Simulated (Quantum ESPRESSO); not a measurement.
# Magnetic state of NiTe2 (Melonite) from several starts, part 2 of 3

Does NiTe2 (Melonite) prefer parallel or opposed moments, or none?

Quantum ESPRESSO 7.5; PBE with U = 6 eV on Ni d (ortho-atomic projectors); plane waves with GBRV 1.5 PBE potentials, no spin-orbit coupling.

So far, absolute magnetization (μB): step 2 (start 1: ferro +) 0.131.

The database entry behind the starting cell differs from later determinations by our own check (c about 0.7 % long), so it need not match the best structure at ambient conditions.

## (3) Run 2, typed as antiferro q=(0,0,1/2) +−

The cell is doubled to 6 atoms to hold this order. The wavevector q is in fractions of the reciprocal vectors of the crystal's primitive cell, as the cells of these inputs are built from it; moments change sign between cells as cos(2π q·R).

pw.in reads:

```
&CONTROL
  calculation = 'scf'
  prefix = 'pwscf'
  outdir = './tmp'
  pseudo_dir = './pseudo'
  disk_io = 'nowf'
  tprnfor = .true.
  tstress = .true.
/
&SYSTEM
  ibrav = 0
  celldm(1) = 8
  nat = 6
  ntyp = 3
  ecutwfc = 40
  ecutrho = 280
  nbnd = 40
  occupations = 'smearing'
  smearing = 'fd'
  degauss = 0.00367493
  nspin = 2
  starting_magnetization(1) = 0.1111
  starting_magnetization(2) = -0.1111
  starting_magnetization(3) = 0
/
&ELECTRONS
  conv_thr = 1.2d-08
  electron_maxstep = 150
  mixing_beta = 0.3
/
ATOMIC_SPECIES
Ni1    58.6934 ni_pbe_v1.4.uspp.F.UPF
Ni2    58.6934 ni_pbe_v1.4.uspp.F.UPF
Te    127.6000 te_pbe_v1.uspp.F.UPF
CELL_PARAMETERS alat
   0.9120290708975    0.0000000000000    0.0000000000000
  -0.4560145354488    0.7898403443844    0.0000000000000
   0.0000000000000    0.0000000000000    2.5024698205357
ATOMIC_POSITIONS crystal
Ni1     0.0000000000    0.0000000000    0.0000000000
Ni2     0.0000000000    0.0000000000    0.5000000000
Te      0.3333333333    0.6666666667    0.1250000000
Te      0.3333333333    0.6666666667    0.6250000000
Te      0.6666666667    0.3333333333    0.3750000000
Te      0.6666666667    0.3333333333    0.8750000000
K_POINTS automatic
6 6 3 0 0 0
HUBBARD {ortho-atomic}
U Ni1-3d 6.0000
U Ni2-3d 6.0000
```

Run with:

```bash
OMP_NUM_THREADS=1 mpirun -n 2 pw.x -nk 2 -in pw.in > pw.out
```

The log of the run:

```text
[banner, memory and clock lines left out]
Program PWSCF v.7.5 starts

     Message from routine setup:
     using ibrav=0 with symmetry is DISCOURAGED, use correct ibrav instead

     bravais-lattice index     =            0
     lattice parameter (alat)  =       8.0000  a.u.
     unit-cell volume          =     922.9683 (a.u.)^3
     number of atoms/cell      =            6
     number of atomic types    =            3
     number of electrons       =        60.00
     number of Kohn-Sham states=           40
     kinetic-energy cutoff     =      40.0000  Ry
     charge density cutoff     =     280.0000  Ry
     scf convergence threshold =      1.2E-08
     mixing beta               =       0.3000
     number of iterations used =            8  plain     mixing
     Exchange-correlation= SLA  PW   PBE  PBE
                           (   1   4   3   4   0   0   0)
     Hubbard projectors: ortho-atomic
     Hubbard parameters of DFT+U (Dudarev formulation) in eV:
     U(Ni1-3d) =  6.0000
     U(Ni2-3d) =  6.0000

     Internal variables: lda_plus_u =T, lda_plus_u_kind = 0

     Internal variables: orbital_resolved =F, hub_pot_fix =F, apply_U = F

     celldm(1)=   8.000000  celldm(2)=   0.000000  celldm(3)=   0.000000
     celldm(4)=   0.000000  celldm(5)=   0.000000  celldm(6)=   0.000000

     crystal axes: (cart. coord. in units of alat)
               a(1) = (   0.912029   0.000000   0.000000 )
               a(2) = (  -0.456015   0.789840   0.000000 )
               a(3) = (   0.000000   0.000000   2.502470 )

     reciprocal axes: (cart. coord. in units 2 pi/alat)
               b(1) = (  1.096456  0.633039 -0.000000 )
               b(2) = (  0.000000  1.266079  0.000000 )
               b(3) = (  0.000000 -0.000000  0.399605 )

     PseudoPot. # 1 for Ni read from file:
     ni_pbe_v1.4.uspp.F.UPF
     Pseudo is Ultrasoft + core correction, Zval = 18.0

     PseudoPot. # 2 for Ni read from file:
     ni_pbe_v1.4.uspp.F.UPF
     Pseudo is Ultrasoft + core correction, Zval = 18.0

     PseudoPot. # 3 for Te read from file:
     te_pbe_v1.uspp.F.UPF
     Pseudo is Ultrasoft + core correction, Zval =  6.0

     atomic species   valence    mass     pseudopotential
     Ni1              18.00    58.69340     Ni( 1.00)
     Ni2              18.00    58.69340     Ni( 1.00)
     Te                6.00   127.60000     Te( 1.00)

     Starting magnetic structure
     atomic species   magnetization
     Ni1             0.111
     Ni2            -0.111
     Te              0.000

     12 Sym. Ops., with inversion, found

   Cartesian axes

     site n.     atom                  positions (alat units)
         1        Ni1    tau(   1) = (   0.0000000   0.0000000   0.0000000  )
         2        Ni2    tau(   2) = (   0.0000000   0.0000000   1.2512349  )
         3        Te     tau(   3) = (  -0.0000000   0.5265602   0.3128087  )
         4        Te     tau(   4) = (  -0.0000000   0.5265602   1.5640436  )
         5        Te     tau(   5) = (   0.4560145   0.2632801   0.9384262  )
         6        Te     tau(   6) = (   0.4560145   0.2632801   2.1896611  )

     number of k points=    17  Fermi-Dirac smearing, width (Ry)=  0.0037
                       cart. coord. in units 2pi/alat
        k(    1) = (   0.0000000   0.0000000   0.0000000), wk =   0.0092593
        k(    2) = (   0.0000000   0.0000000   0.1332017), wk =   0.0185185
        k(    3) = (   0.0000000   0.2110131   0.0000000), wk =   0.0555556
        k(    4) = (   0.0000000   0.2110131   0.1332017), wk =   0.0555556
        k(    5) = (   0.0000000   0.4220262   0.0000000), wk =   0.0555556
        [... 12 further k-points ...]

     Dense  grid:    73049 G-vectors     FFT dimensions: (  40,  40, 108)

     Smooth grid:    31587 G-vectors     FFT dimensions: (  30,  30,  81)

     Check: negative core charge=   -0.000002
     Generating pointlists ...
     new r_m :   0.2526 (alat units)  2.0211 (a.u.) for type    1
     new r_m :   0.2526 (alat units)  2.0211 (a.u.) for type    2
     new r_m :   0.2526 (alat units)  2.0211 (a.u.) for type    3

     Initial potential from superposition of free atoms

     starting charge      55.9991, renormalised to      60.0000

     STARTING HUBBARD OCCUPATIONS:

     =================== HUBBARD OCCUPATIONS ===================
     ------------------------ ATOM    1 ------------------------
     Tr[ns(  1)] (up, down, total) =   5.00000  3.00000  8.00000
     Atomic magnetic moment for atom   1 =   2.00000
     [... lines left out ...]
     ------------------------ ATOM    2 ------------------------
     Tr[ns(  2)] (up, down, total) =   3.00000  5.00000  8.00000
     Atomic magnetic moment for atom   2 =  -2.00000
     [... lines left out ...]
     Number of occupied Hubbard levels =   16.0000

     Atomic wfc used for Hubbard projectors are orthogonalized

     Starting wfcs are   42 randomized atomic wfcs

     Self-consistent Calculation

     iteration #  1     ecut=    40.00 Ry     beta= 0.30
     Davidson diagonalization with overlap
     ethr =  1.00E-02,  avg # of iterations =  6.0

     =================== HUBBARD OCCUPATIONS ===================
     ------------------------ ATOM    1 ------------------------
     Tr[ns(  1)] (up, down, total) =   2.09408  0.52307  2.61715
     Atomic magnetic moment for atom   1 =   1.57101
     [... lines left out ...]
     ------------------------ ATOM    2 ------------------------
     Tr[ns(  2)] (up, down, total) =   0.52473  2.09024  2.61496
     Atomic magnetic moment for atom   2 =  -1.56551
     [... lines left out ...]
     Number of occupied Hubbard levels =    5.2321

     total energy              =    -766.58396783 Ry
     estimated scf accuracy    <      73.55697124 Ry

     total magnetization       =    -0.00 Bohr mag/cell
     absolute magnetization    =     3.64 Bohr mag/cell

     iteration #  2     ecut=    40.00 Ry     beta= 0.30
     Davidson diagonalization with overlap
     ethr =  1.00E-02,  avg # of iterations =  3.0

     total energy              =    -790.49428853 Ry
     estimated scf accuracy    <      44.01091548 Ry

     total magnetization       =     0.00 Bohr mag/cell
     absolute magnetization    =     0.31 Bohr mag/cell

     [... further iterations left out ...]

     iteration # 26     ecut=    40.00 Ry     beta= 0.30
     Davidson diagonalization with overlap
     ethr =  8.56E-11,  avg # of iterations =  3.1

     total energy              =    -792.21706274 Ry
     estimated scf accuracy    <       0.00000007 Ry

     total magnetization       =     0.00 Bohr mag/cell
     absolute magnetization    =     0.00 Bohr mag/cell

     iteration # 27     ecut=    40.00 Ry     beta= 0.30
     Davidson diagonalization with overlap
     ethr =  8.56E-11,  avg # of iterations =  1.0

     Magnetic moment per site  (integrated on atomic sphere of radius R)
     atom   1 (R=0.253)  charge= 17.0336  magn= -0.0001
     atom   2 (R=0.253)  charge= 17.0336  magn=  0.0006
     atom   3 (R=0.253)  charge=  2.7965  magn=  0.0000
     atom   4 (R=0.253)  charge=  2.7965  magn= -0.0001
     atom   5 (R=0.253)  charge=  2.7965  magn= -0.0001
     atom   6 (R=0.253)  charge=  2.7965  magn=  0.0000

     End of self-consistent calculation

     =================== HUBBARD OCCUPATIONS ===================
     ------------------------ ATOM    1 ------------------------
     Tr[ns(  1)] (up, down, total) =   4.44889  4.44898  8.89787
     Atomic magnetic moment for atom   1 =  -0.00009
     [... lines left out ...]
     ------------------------ ATOM    2 ------------------------
     Tr[ns(  2)] (up, down, total) =   4.44923  4.44865  8.89788
     Atomic magnetic moment for atom   2 =   0.00059
     [... lines left out ...]
     Number of occupied Hubbard levels =   17.7958

     [... lines left out ...]
     the Fermi energy is     9.4332 ev

!    total energy              =    -792.21706302 Ry
     estimated scf accuracy    <          5.1E-09 Ry
     smearing contrib. (-TS)   =      -0.00122605 Ry
     internal energy E=F+TS    =    -792.21583698 Ry

     The total energy is F=E-TS. E is the sum of the following terms:
     one-electron contribution =    -692.99618964 Ry
     hartree contribution      =     374.25743329 Ry
     xc contribution           =    -129.27691424 Ry
     ewald contribution        =    -344.59482617 Ry
     Hubbard energy            =       0.39465978 Ry

     total magnetization       =     0.00 Bohr mag/cell
     absolute magnetization    =     0.00 Bohr mag/cell

     convergence has been achieved in  27 iterations

     Forces acting on atoms (cartesian axes, Ry/au):

     atom    1 type  1   force =     0.00000000    0.00000000    0.00000000
     atom    2 type  2   force =     0.00000000   -0.00000000    0.00000000
     atom    3 type  3   force =     0.00000000   -0.00000000    0.00139825
     atom    4 type  3   force =     0.00000000   -0.00000000    0.00139865
     atom    5 type  3   force =     0.00000000   -0.00000000   -0.00139865
     atom    6 type  3   force =    -0.00000000    0.00000000   -0.00139825

     Total force =     0.002797     Total SCF correction =     0.000048

     Computing stress (Cartesian axis) and pressure

          total   stress  (Ry/bohr**3)                   (kbar)     P=        2.21
   0.00005906   0.00000000   0.00000000            8.69        0.00        0.00
   0.00000000   0.00005906   0.00000000            0.00        8.69        0.00
   0.00000000   0.00000000  -0.00007300            0.00        0.00      -10.74
```

The job ended after 5.1 min (2 MPI ranks of Arm Neoverse N1, shared host; peak memory 0.52 GiB).

Spin moment in the atom's sphere by atom:

| atom | spin moment in the atom's sphere (μB) |
| --- | --- |
| Ni1 | -0.0001 |
| Ni2 | 0.0006 |
| Te3 | 0.0000 |
| Te4 | -0.0001 |
| Te5 | -0.0001 |
| Te6 | 0.0000 |

This step gave:

- smearing term TS: 0.01668 eV
- pressure: 0.2213 GPa
- magnetization: 0 μB
- absolute magnetization: 0 μB
- final state: non-magnetic

## (4) Run 3 (antiferro q=(0,1/2,0) +−)

This order needs a doubled cell of 6 atoms.

Changes to pw.in since step 3:

```diff
@@ -36,13 +36,13 @@
    0.9120290708975    0.0000000000000    0.0000000000000
-  -0.4560145354488    0.7898403443844    0.0000000000000
-   0.0000000000000    0.0000000000000    2.5024698205357
+  -0.9120290708975    1.5796806887688    0.0000000000000
+   0.0000000000000    0.0000000000000    1.2512349102678
 ATOMIC_POSITIONS crystal
 Ni1     0.0000000000    0.0000000000    0.0000000000
-Ni2     0.0000000000    0.0000000000    0.5000000000
-Te      0.3333333333    0.6666666667    0.1250000000
-Te      0.3333333333    0.6666666667    0.6250000000
-Te      0.6666666667    0.3333333333    0.3750000000
-Te      0.6666666667    0.3333333333    0.8750000000
+Ni2     0.0000000000    0.5000000000    0.0000000000
+Te      0.3333333333    0.3333333334    0.2500000000
+Te      0.3333333333    0.8333333333    0.2500000000
+Te      0.6666666667    0.1666666666    0.7500000000
+Te      0.6666666667    0.6666666666    0.7500000000
 K_POINTS automatic
-6 6 3 0 0 0
+6 3 6 0 0 0
 HUBBARD {ortho-atomic}
```

The log of the run:

```text
     [... lines left out ...]
Program PWSCF v.7.5 starts
     [... lines left out ...]
     number of atoms/cell      =            6
     [... lines left out ...]
     number of electrons       =        60.00
     number of Kohn-Sham states=           40
     kinetic-energy cutoff     =      40.0000  Ry
     charge density cutoff     =     280.0000  Ry
     scf convergence threshold =      1.2E-08
     [... lines left out ...]
      4 Sym. Ops., with inversion, found
     [... lines left out ...]
     number of k points=    40  Fermi-Dirac smearing, width (Ry)=  0.0037
     [... lines left out ...]
     iteration # 40     ecut=    40.00 Ry     beta= 0.30
     [... lines left out ...]
     Magnetic moment per site  (integrated on atomic sphere of radius R)
     atom   1 (R=0.253)  charge= 17.0336  magn=  0.0105
     atom   2 (R=0.253)  charge= 17.0337  magn= -0.0117
     atom   3 (R=0.253)  charge=  2.7965  magn=  0.0001
     atom   4 (R=0.253)  charge=  2.7965  magn=  0.0001
     atom   5 (R=0.253)  charge=  2.7965  magn=  0.0001
     atom   6 (R=0.253)  charge=  2.7965  magn=  0.0001
     [... lines left out ...]
     Tr[ns(  1)] (up, down, total) =   4.45414  4.44374  8.89788
     [... lines left out ...]
     Tr[ns(  2)] (up, down, total) =   4.44313  4.45475  8.89789
     [... lines left out ...]
     the Fermi energy is     9.4332 ev
!    total energy              =    -792.21706284 Ry
     estimated scf accuracy    <          3.5E-09 Ry
     smearing contrib. (-TS)   =      -0.00122602 Ry
     [... lines left out ...]
     total magnetization       =    -0.00 Bohr mag/cell
     absolute magnetization    =     0.03 Bohr mag/cell
     convergence has been achieved in  40 iterations
     [... lines left out ...]
     Total force =     0.002793     Total SCF correction =     0.000022
     [... lines left out ...]
          total   stress  (Ry/bohr**3)                   (kbar)     P=        2.63
     [... lines left out ...]
```

Run time: 17 min. Hardware: 2 MPI ranks; peak memory 0.65 GiB; 34 min of CPU time.

Spin moment in the atom's sphere by atom:

| atom | spin moment in the atom's sphere (μB) |
| --- | --- |
| Ni1 | 0.0105 |
| Ni2 | -0.0117 |
| Te3 | 0.0001 |
| Te4 | 0.0001 |
| Te5 | 0.0001 |
| Te6 | 0.0001 |

Read from the output:

```yaml
smearing_term_ts: 0.01668 eV
pressure: 0.2632 GPa
magnetization: 0 μB
absolute_magnetization: 0.03 μB
final_state: non-magnetic
```

(Part 2 of 3 ends here.)

[Logs and program files are shortened in this print: banners, set-up blocks, solver, clock and traceback lines can be left out without a mark of their own.]

[Logs are printed without paths, hosts, clocks, repeated set-up lines and the standing remarks that a program may print on its own settings, such as how far it seeks lower states.]

[Hosts, paths, dates, database ids (printed as entryN), source tags and the programs' standing remarks are cut or masked in the printed files.]

[Where a cell is said to come from a database of computed structures, the database is the Materials Project.]
